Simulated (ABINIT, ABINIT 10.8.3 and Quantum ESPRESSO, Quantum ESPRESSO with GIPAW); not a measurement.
# NMR shieldings of RbH in space group Fm-3m by two methods

Aim: the absolute shielding of each site of RbH in space group Fm-3m by linear response (GIPAW) and by the converse method, at several levels.

Main program and level: ABINIT 10.8.3 and Quantum ESPRESSO with GIPAW; DFT, plane-wave PAW; levels as the steps name them.

The database entry behind the starting cell differs from later determinations by our own check (0.1 to 0.3 % short, probably kX units), so it need not match the best structure at ambient conditions.

### 1. The structure

It takes space group Fm-3m (No. 225, cubic). Conventional cell: a = 6.037 Å, b = 6.037 Å, c = 6.037 Å, α = 90.00°, β = 90.00°, γ = 90.00°. Nearest to Rb lie 6 H at 3.02 Å. H has 6 Rb at 3.02 Å nearest. Farther neighbours are not listed.

### 2. GIPAW: ground state

GIPAW goes first: it uses the crystal's symmetry and gives all sites in one run.

A patched development version of Quantum ESPRESSO; PAW files made with ld1.x from the pslibrary 1.0.0 recipes.

Contents of scf.in:

```
&control
  calculation = 'scf'
  prefix = 'x'
  outdir = './tmp/'
  pseudo_dir = './'
/
&system
  ibrav = 0
  nat = 2
  ntyp = 2
  ecutwfc = 55
  ecutrho = 330
  nbnd = 7
/
&electrons
  conv_thr = 1.0d-10
  mixing_beta = 0.7
  electron_maxstep = 100
/
ATOMIC_SPECIES
  Rb 85.468 Rb.pbe-spn-kjpaw_psl.1.0.0-gipaw.UPF
  H 1.008 H.pbe-kjpaw_psl.1.0.0-gipaw.UPF
CELL_PARAMETERS angstrom
  0.00000000 3.01850000 3.01850000
  3.01850000 0.00000000 3.01850000
  3.01850000 3.01850000 0.00000000
ATOMIC_POSITIONS crystal
  Rb 0.00000000 0.00000000 0.00000000
  H 0.50000000 0.50000000 0.50000000
K_POINTS automatic
  7 7 7 0 0 0
```

Command:

```console
mpirun -np 8 pw.x -nk 8 -in scf.in > scf.out
```

Numbers of over 12 decimals in the logs are rounded to 6 here.

Log:

```text
using ibrav=0 with symmetry is DISCOURAGED, use correct ibrav instead

     bravais-lattice index     =            0
     lattice parameter (alat)  =       8.0669  a.u.
     unit-cell volume          =     371.1933 (a.u.)^3
     number of atoms/cell      =            2
     number of atomic types    =            2
     number of electrons       =        10.00
     number of Kohn-Sham states=            7
     kinetic-energy cutoff     =      55.0000  Ry
     charge density cutoff     =     330.0000  Ry
     scf convergence threshold =      1.0E-10
     mixing beta               =       0.7000
     number of iterations used =            8  plain     mixing
     Exchange-correlation= SLA-PW-PBX-PBC
                           (   1   4   3   4   0   0   0)
[...]
Rb                9.00    85.46800     Rb( 1.00)
     H                 1.00     1.00800     H ( 1.00)

     48 Sym. Ops., with inversion, found
[...]
number of k points=    20
[...]
Dense  grid:    37461 G-vectors     FFT dimensions: (  48,  48,  48)

     Smooth grid:    20395 G-vectors     FFT dimensions: (  40,  40,  40)

     Check: negative core charge=   -0.000002

     Initial potential from superposition of free atoms

     starting charge       9.9772, renormalised to      10.0000
     Starting wfcs are    9 randomized atomic wfcs

     Self-consistent Calculation

     iteration #  1     ecut=    55.00 Ry     beta= 0.70
     Davidson diagonalization with overlap
     ethr =  1.00E-02,  avg # of iterations =  5.4

     total energy              =    -241.06631549 Ry
     estimated scf accuracy    <       0.15831200 Ry

     iteration #  2     ecut=    55.00 Ry     beta= 0.70
     Davidson diagonalization with overlap
     ethr =  1.58E-03,  avg # of iterations =  2.4

     total energy              =    -241.10349146 Ry
     estimated scf accuracy    <       0.00877695 Ry

     iteration #  3     ecut=    55.00 Ry     beta= 0.70
     Davidson diagonalization with overlap
     ethr =  8.78E-05,  avg # of iterations =  2.7

     total energy              =    -241.10513926 Ry
     estimated scf accuracy    <       0.00031256 Ry

[...]
total energy              =    -241.10523223 Ry
[...]
iteration #  8     ecut=    55.00 Ry     beta= 0.70
     Davidson diagonalization with overlap
     ethr =  1.27E-11,  avg # of iterations =  2.7

     total energy              =    -241.10523223 Ry
     estimated scf accuracy    <          5.2E-10 Ry

     iteration #  9     ecut=    55.00 Ry     beta= 0.70
     Davidson diagonalization with overlap
     ethr =  5.19E-12,  avg # of iterations =  2.0

     The highest empty levels of an scf can be off by 1 eV or more

     End of self-consistent calculation
     [one-electron energies left out]

     highest occupied, lowest unoccupied level (ev):     2.0905    5.2931

!    total energy              =    -241.10523223 Ry
     total all-electron energy =     -5963.648870 Ry
     estimated scf accuracy    <          8.6E-13 Ry

     The total energy is the sum of the following terms:
     one-electron contribution =     -14.76336063 Ry
     hartree contribution      =      10.41446318 Ry
     xc contribution           =     -20.03134735 Ry
     ewald contribution        =     -34.67428915 Ry
     one-center paw contrib.   =    -182.05069828 Ry

     convergence has been achieved in   9 iterations
[...]
JOB DONE.
```

The job ended after 5.7 s (8 MPI ranks of Arm Neoverse N1, shared host; peak memory 0.71 GiB).

### 3. GIPAW: response

Contents of nmr.in:

```
&inputgipaw
  job = 'nmr'
  prefix = 'x'
  tmp_dir = './tmp/'
  restart_mode = 'from_scratch'
  verbosity = 'low'
  q_gipaw = 0.01
  spline_ps = .true.
  conv_threshold = 1.0d-11
  use_nmr_macroscopic_shape = .false.
  pawproj(1) = .true.
  pawproj(2) = .true.
/
```

Command:

```console
mpirun -np 8 gipaw.x -in nmr.in > nmr.out
```

Log:

```text
[banner, memory and clock lines left out]
[a note of our patched build left out]

     Parallelizing q-star over 1 images

     IMPORTANT: XC functional enforced from input :
     Exchange-correlation= PBE
                           (   1   4   3   4   0   0   0)
     Any further DFT definition will be discarded
     Please, verify this is what you really want

     Check: negative core charge=   -0.000002
[...]
projs nearly linearly dependent: l=0  n1,n2= 1, 2  s=  0.99581283
[...]
projs nearly linearly dependent: l=0  n1,n2= 1, 2  s=  0.99968852
[...]
alpha_pv=     52.0957 eV

     spline_ps is .false., expect some extrapolation errors

     q-space interpolation up to    66.00 Rydberg

     GIPAW job: nmr
     NMR macroscopic correction: no
[...]
Computing the magnetic susceptibility     isolve=0    ethr=  0.1000E-10
     Starting from scratch
     k-point #    1 of    20      pool #  1    cpu time:       0.6
[...]
ATTENTION: ik=   3  ibnd=  7  eigenvalues differ too much!
         9.2954      8.8864
     ATTENTION: ik=   3  ibnd=  7  eigenvalues differ too much!
         9.2954      8.8507
     ATTENTION: ik=   3  ibnd=  7  eigenvalues differ too much!
         9.2954      8.8857
     ATTENTION: ik=   3  ibnd=  7  eigenvalues differ too much!
         9.2954      8.8507
     ATTENTION: ik=   3  ibnd=  7  eigenvalues differ too much!
         9.2954      8.8857
     ATTENTION: ik=   3  ibnd=  7  eigenvalues differ too much!
         9.2954      8.8857
     ATTENTION: ik=   3  ibnd=  7  eigenvalues differ too much!
         9.2954      8.8507
[...]
End of magnetic susceptibility calculation

     f-sum rule (1st term):
           -11.1477         -0.0000          0.0000
            -0.0000        -11.1477         -0.0000
             0.0000         -0.0000        -11.1477

     f-sum rule (2nd term):
            -0.0390         -0.0000          0.0000
            -0.0000         -0.0390          0.0000
             0.0000          0.0000         -0.0390

     f-sum rule (should be   -11.1867):
           -11.1867         -0.0000          0.0000
            -0.0000        -11.1867         -0.0000
             0.0000         -0.0000        -11.1867

[... susceptibilities left out ...]
     Contributions to the NMR chemical shifts: -------------------------------

     Macroscopic shape contribution in ppm:                    0.00
             0.0000          0.0000          0.0000
             0.0000          0.0000          0.0000
             0.0000          0.0000          0.0000

     Core contribution in ppm:

     Atom  1  Rb  pos: (  0.000000  0.000000  0.000000)  core sigma:        3328.08
     Atom  2  H   pos: (  0.707107  0.707107  0.707107)  core sigma:           0.00

     Bare contribution in ppm:

     Atom  1  Rb  pos: (  0.000000  0.000000  0.000000)  bare sigma:         106.36
[...]
Atom  2  H   pos: (  0.707107  0.707107  0.707107)  bare sigma:          19.11
[...]
Diamagnetic contribution in ppm:

     Atom  1  Rb  pos: (  0.000000  0.000000  0.000000)  dia sigma:         -16.01
[...]
Atom  2  H   pos: (  0.707107  0.707107  0.707107)  dia sigma:           0.90
[...]
Paramagnetic contribution in ppm:

     Atom  1  Rb  pos: (  0.000000  0.000000  0.000000)  para sigma:       -1123.89
[...]
Atom  2  H   pos: (  0.707107  0.707107  0.707107)  para sigma:           0.00
[...]
Paramagnetic US occ-occ contribution in ppm:

     Atom  1  Rb  pos: (  0.000000  0.000000  0.000000)  para_oo sigma:          -0.02
[...]
Atom  2  H   pos: (  0.707107  0.707107  0.707107)  para_oo sigma:           0.00
[...]
Paramagnetic US L_R Q_R contribution in ppm:

     Atom  1  Rb  pos: (  0.000000  0.000000  0.000000)  para_lq sigma:         728.79
[...]
Atom  2  H   pos: (  0.707107  0.707107  0.707107)  para_lq sigma:           0.00
[...]
Total NMR chemical shifts in ppm: ---------------------------------------
     (adopting the Simpson convention for anisotropy and asymmetry)-----------

     Atom  1  Rb  pos: (  0.000000  0.000000  0.000000)  Total sigma:        3023.30
[...]
Rb      1    anisotropy:      0.00    eta:    0.0000
[...]
Atom  2  H   pos: (  0.707107  0.707107  0.707107)  Total sigma:          20.01
[...]
H       2    anisotropy:      0.00    eta:    0.0000
[...]
```

Run time: 26 s. Hardware: 8 MPI ranks; peak memory 0.54 GiB; 3.5 min of CPU time.

### 4. Converse method: dipole on Rb1; PBE, zora 0, 32 Ha, 4×4×4 (4 shifts)

A nuclear dipole of one atomic unit is put on one atom. The ground state with the dipole is followed by the k-derivatives of the wave functions, and the induced orbital moment, with its sign turned, is the shielding tensor applied to the dipole's direction; the site's symmetry gives the rest. The dipole breaks time reversal, so the whole zone is sampled. JTH 2.0 datasets hold the cores' Lamb term.

Contents of run.abi:

```
ndtset 2
acell 3*1.0 Angstrom
rprim
  0.00000000 3.01850000 3.01850000
  3.01850000 0.00000000 3.01850000
  3.01850000 3.01850000 0.00000000
natom 2
ntypat 2
znucl 37 1
typat 1 2
xred
  0.00000000 0.00000000 0.00000000
  0.50000000 0.50000000 0.50000000
pseudos "Rb_PBE_JTH.xml, H_PBE_JTH.xml"
ecut 32
pawecutdg 64
pawovlp -1
kptopt 3
ngkpt 4 4 4
nshiftk 4
shiftk 0.5 0.5 0.5  0.5 0 0  0 0.5 0  0 0 0.5
nband 5
occopt 1
nsym 1
symmorphi 0
istwfk *1
chkprim 0
chksymbreak 0
chksymtnons 0
optforces 0
optstress 0
pawcpxocc 2
usexcnhat 0
paral_atom 0
paral_kgb 0
prtden 0
prteig 0
prtebands 0
prtgsr 0
natnd 1
iatnd 1
atndlist 1 0 0
tolvrs1 1d-11
nstep1 50
rfddk2 1
rfdir2 1 1 1
iscf2 -3
getwfk2 -1
orbmag2 2
tolwfr2 1d-18
nstep2 30
prtwf2 0
```

Command:

```console
abinit run.abi > log
```

Log:

```text
DATASET    1 : space group P1 (#  1); Bravais aP (primitive triclinic)
[...]
Values of the parameters that define the memory need for DATASET  1.
     intxc =       0    ionmov =       0      iscf =      17    lmnmax =      13
     lnmax =       5     mgfft =      45  mpssoang =       3    mqgrid =    3001
     natom =       2  nloc_mem =       2    nspden =       1   nspinor =       1
    nsppol =       1      nsym =       1    n1xccc =       1    ntypat =       2
    occopt =       1   xclevel =       2
       mpw =        3224          nfft =       91125          nkpt =         256
 PAW method is used; the additional fine FFT grid is defined by:
   mgfftf=        60    nfftf =    216000
[...]
DATASET    2 : space group P1 (#  1); Bravais aP (primitive triclinic)
[...]
Values of the parameters that define the memory need for DATASET  2 (RF).
     intxc =       0      iscf =      -3    lmnmax =      13     lnmax =       5
     mgfft =      45  mpssoang =       3    mqgrid =    3001     natom =       2
  nloc_mem =       2    nspden =       1   nspinor =       1    nsppol =       1
      nsym =       1    n1xccc =       1    ntypat =       2    occopt =       1
   xclevel =       2
      nfft =       91125          nkpt =         256
[...]
acell      1.8897261259E+00  1.8897261259E+00  1.8897261259E+00 Bohr
              amu      8.54678000E+01  1.00794000E+00
         atndlist      1.0000000000E+00  0.0000000000E+00  0.0000000000E+00
[...]
ecut      3.20000000E+01 Hartree
           getwfk1          0
           getwfk2         -1
            iatnd        1    0
             iscf1         17
             iscf2         -3
              ixc     -101130
           jdtset        1    2
     [kpt list left out]
           kptopt           3
         kptrlatt        4   -4    4     -4    4    4     -4   -4    4
[...]
natnd           1
            natom           2
            nband           5
           ndtset           2
            ngfft          45      45      45
          ngfftdg          60      60      60
             nkpt         256
            nstep1         50
            nstep2         30
             nsym           1
           ntypat           2
        nucdipmom      1.0000000000E+00  0.0000000000E+00  0.0000000000E+00
[...]
occ      2.000000  2.000000  2.000000  2.000000  2.000000
[...]
optforces           0
        optstress           0
           orbmag1          0
           orbmag2          2
        pawcpxocc           2
        pawecutdg      6.40000000E+01 Hartree
          pawovlp     -1.0000000000E+00
[...]
rfddk1          0
            rfddk2          1
            rprim      0.0000000000E+00  3.0185000000E+00  3.0185000000E+00
[...]
shiftk      5.00000000E-01  5.00000000E-01  5.00000000E-01
          spgroup           1
        symmorphi           0
           tolvrs1     1.00000000E-11
           tolvrs2     0.00000000E+00
           tolwfr1     0.00000000E+00
           tolwfr2     1.00000000E-18
            typat      1  2
        usexcnhat           0
           useylm           1
     [wtk list left out]
[...]
xred      0.0000000000E+00  0.0000000000E+00  0.0000000000E+00
[...]
znucl       37.00000    1.00000
[...]
dimensions: {natom: 2, nkpt: 256, mband: 5, nsppol: 1, nspinor: 1, nspden: 1, mpw: 3224, }
cutoff_energies: {ecut:  32.0, pawecutdg:  64.0, }
electrons: {nelect:   1.00000000E+01, charge:   0.00000000E+00, occopt:   1.00000000E+00, tsmear:   1.00000000E-02, }
[...]
Unit cell volume ucvol=  3.7119331E+02 bohr^3
[...]
Coarse grid specifications (used for wave-functions):
[...]
Fine grid specifications (used for densities):
[...]
4.99620683E+02                                ecore*ucvol(ha*bohr**3)
[...]
solver: {iscf: 17, nstep: 50, nline: 4, wfoptalg: 10, }
tolerances: {tolvrs: 1.00E-11, }
[...]
ETOT  1  -24.960581135686    -2.496E+01 9.092E-02 1.229E+01
 ETOT  2  -24.977308809631    -1.673E-02 4.192E-05 1.302E+00
 ETOT  3  -24.975870699563     1.438E-03 3.203E-06 3.277E-01
 ETOT  4  -24.976303942439    -4.332E-04 1.916E-06 7.975E-02
 ETOT  5  -24.976642250390    -3.383E-04 1.108E-06 1.432E-03
 ETOT  6  -24.976671438428    -2.919E-05 5.688E-08 5.486E-05
 ETOT  7  -24.976672669848    -1.231E-06 6.355E-10 7.421E-06
 ETOT  8  -24.976672945628    -2.758E-07 2.119E-10 2.163E-07
 ETOT  9  -24.976672950019    -4.391E-09 3.266E-12 1.536E-08
 ETOT 10  -24.976672950116    -9.758E-11 1.651E-13 5.102E-10
 ETOT 11  -24.976672950118    -1.243E-12 5.758E-15 6.226E-11
 ETOT 12  -24.976672950118    -2.949E-13 1.320E-15 6.516E-12

 At SCF step   12       nres2   =  6.52E-12 < tolvrs=  1.00E-11 =>converged.
[...]
comment   : Summary of ground state results
[...]
etotal    :  -2.49766730E+01
entropy   :   0.00000000E+00
fermie    :  -5.77724304E-02

 Integrated electronic density in atomic spheres:
[...]
----iterations are completed or convergence reached----
[...]
f-sum rule ratio=    1.1451522668E+00
 Expectation of eigenvalue derivatives (hartree) for nkpt= 256  k points:
  (in case of degenerate eigenvalues, averaged derivative)
 [levels by k-point left out]

 Nine components of 2nd-order total energy (hartree) are
 1,2,3: 0th-order hamiltonian combined with 1st-order wavefunctions
     kin0=   1.80191343E+01 eigvalue=   4.74264027E+00  local=  -1.01705660E+01  nclr dpl0=  -3.21965537E-07
 4,5,6: 1st-order hamiltonian combined with 1st and 0th-order wfs
     kin1=  -2.08417479E+01  Hartree=   0.00000000E+00     xc=   0.00000000E+00  nclr dpl1=  -7.90023452E-11
 7,8,9: eventually, occupation + non-local contributions
    edocc=   0.00000000E+00     enl0=  -3.05034788E+00   enl1=   1.42604676E+00
 10: eventually, PAW "on-site" Hxc contribution: epaw1=   0.00000000E+00
 1-10 gives the relaxation energy (to be shifted if some occ is /=2.0)
   erelax=  -9.87484068E+00
 11 Contribution from 1st-order change of wavefunctions overlap
 eovl1 =  -1.66990125E-01
  No Ewald or frozen-wf contrib.: the relaxation energy is the total one
 2DEtotal=   -0.9874840677E+01 Ha. Also 2DEtotal=   -0.268708103769E+03 eV
    (  non-var. 2DEtotal :   -9.8748406801E+00 Ha)
[...]
symkpt : not enough symmetry to change the number of k points.

 Initialisation of the first-order wave-functions :
  ireadwf=   0
[...]
solver: {iscf: -3, nstep: 30, nline: 4, wfoptalg: 10, }
tolerances: {tolwfr: 1.00E-18, }
[...]
ETOT  2  -9.874830     -4.148E-03 3.314E-05 0.000E+00
[...]
ETOT  6  -9.874841     -9.290E-13 1.107E-14 0.000E+00
 ETOT  7  -9.874841     -3.197E-14 7.046E-17 0.000E+00
 ETOT  8  -9.874841     -1.243E-14 9.957E-19 0.000E+00

 At SCF step    8   max residual=  9.96E-19 < tolwfr=  1.00E-18 =>converged.
[...]
----iterations are completed or convergence reached----
[...]
f-sum rule ratio=    1.1451522552E+00
 Expectation of eigenvalue derivatives (hartree) for nkpt= 256  k points:
  (in case of degenerate eigenvalues, averaged derivative)
 [levels by k-point left out]

 Nine components of 2nd-order total energy (hartree) are
 1,2,3: 0th-order hamiltonian combined with 1st-order wavefunctions
     kin0=   1.80191341E+01 eigvalue=   4.74264025E+00  local=  -1.01705659E+01  nclr dpl0=  -3.21965532E-07
 4,5,6: 1st-order hamiltonian combined with 1st and 0th-order wfs
     kin1=  -2.08417477E+01  Hartree=   0.00000000E+00     xc=   0.00000000E+00  nclr dpl1=  -7.89951807E-11
 7,8,9: eventually, occupation + non-local contributions
    edocc=   0.00000000E+00     enl0=  -3.05034785E+00   enl1=   1.42604679E+00
 10: eventually, PAW "on-site" Hxc contribution: epaw1=   0.00000000E+00
 1-10 gives the relaxation energy (to be shifted if some occ is /=2.0)
   erelax=  -9.87484056E+00
 11 Contribution from 1st-order change of wavefunctions overlap
 eovl1 =  -1.66990124E-01
  No Ewald or frozen-wf contrib.: the relaxation energy is the total one
 2DEtotal=   -0.9874840555E+01 Ha. Also 2DEtotal=   -0.268708100467E+03 eV
    (  non-var. 2DEtotal :   -9.8748405574E+00 Ha)
[...]
symkpt : not enough symmetry to change the number of k points.

 Initialisation of the first-order wave-functions :
  ireadwf=   0
[...]
solver: {iscf: -3, nstep: 30, nline: 4, wfoptalg: 10, }
tolerances: {tolwfr: 1.00E-18, }
[...]
ETOT  2  -9.874830     -4.148E-03 3.314E-05 0.000E+00
 ETOT  3  -9.874841     -1.078E-05 1.049E-07 0.000E+00
 ETOT  4  -9.874841     -4.205E-08 4.222E-10 0.000E+00
 ETOT  5  -9.874841     -1.906E-10 2.269E-12 0.000E+00
 ETOT  6  -9.874841     -9.468E-13 1.107E-14 0.000E+00
 ETOT  7  -9.874841      6.395E-14 7.046E-17 0.000E+00
 ETOT  8  -9.874841     -5.151E-14 9.957E-19 0.000E+00

 At SCF step    8   max residual=  9.96E-19 < tolwfr=  1.00E-18 =>converged.
[...]
----iterations are completed or convergence reached----
[...]
f-sum rule ratio=    1.1451522615E+00
 Expectation of eigenvalue derivatives (hartree) for nkpt= 256  k points:
  (in case of degenerate eigenvalues, averaged derivative)
 [levels by k-point left out]

 Nine components of 2nd-order total energy (hartree) are
 1,2,3: 0th-order hamiltonian combined with 1st-order wavefunctions
     kin0=   1.80191342E+01 eigvalue=   4.74264026E+00  local=  -1.01705659E+01  nclr dpl0=  -3.21965534E-07
 4,5,6: 1st-order hamiltonian combined with 1st and 0th-order wfs
     kin1=  -2.08417478E+01  Hartree=   0.00000000E+00     xc=   0.00000000E+00  nclr dpl1=  -7.89945129E-11
 7,8,9: eventually, occupation + non-local contributions
    edocc=   0.00000000E+00     enl0=  -3.05034787E+00   enl1=   1.42604681E+00
 10: eventually, PAW "on-site" Hxc contribution: epaw1=   0.00000000E+00
 1-10 gives the relaxation energy (to be shifted if some occ is /=2.0)
   erelax=  -9.87484061E+00
 11 Contribution from 1st-order change of wavefunctions overlap
 eovl1 =  -1.66990124E-01
  No Ewald or frozen-wf contrib.: the relaxation energy is the total one
 2DEtotal=   -0.9874840606E+01 Ha. Also 2DEtotal=   -0.268708101834E+03 eV
    (  non-var. 2DEtotal :   -9.8748406081E+00 Ha)
[...]
Orbital magnetic moment computed with DFPT derivative wavefunctions

 Orbital magnetic moment, Cartesian directions :
 -3.00986780E-03  5.06036003E-11 -5.71228937E-10

 Chern vector, Cartesian directions :
 -1.05972286E-07  4.47338045E-12 -4.44436279E-12

 Orbital magnetic moment, term-by-term breakdown :
     rho(1) CC :  -2.01524498E-03 -1.47134189E-10  2.82862752E-10
    rho(1) VV1 :   7.12632714E-04  1.25714467E-12 -8.42556631E-12
    rho(1) VV2 :  -3.62498614E-05 -8.00968748E-12  7.39760671E-12
     rho(0) NL :   3.62554550E-03  1.44140231E-10 -9.08814931E-10
   <L_R> terms :  -1.99203670E-03  6.03812835E-11  5.57541616E-11
 <A0.An> terms :   2.35651695E-05 -3.11823349E-14 -2.96028358E-15
    Lamb terms :  -3.32807964E-03  0.00000000E+00  0.00000000E+00
 Chern vector, term-by-term breakdown :
  Ch CC :   4.22987777E-06  4.49782331E-12 -4.47903145E-12
 Ch vv1 :  -4.33585006E-06 -2.44428600E-14  3.46686672E-14
 Ch vv2 :   1.46493686E-21 -1.89164316E-22  9.26786812E-22
[...]
---- first-order wavefunction calculations are completed ----

 respfn : d/dk was computed, but no 2DTE, so no DDB output.

== END DATASET(S) ==

[key lines of the parts left out:]
Total energy DC (eV): -8.11395811197655E+04
```

Along the dipole the shielding is 3009.9 ppm. The Chern vector, which should vanish, has length 1.1e-07.

(Part 1 of 2 ends here.)

[Banner, clock, file and dataset-listing lines were taken out of the logs.]

[Logs are printed without paths, hosts, clocks, repeated set-up lines and the standing remarks that a program may print on its own settings, such as how far it seeks lower states.]

[Hosts, paths, dates, database ids (printed as entryN), source tags and the programs' standing remarks are cut or masked in the printed files.]

[This study's Quantum ESPRESSO runs used a patched development version (8.0dev).]
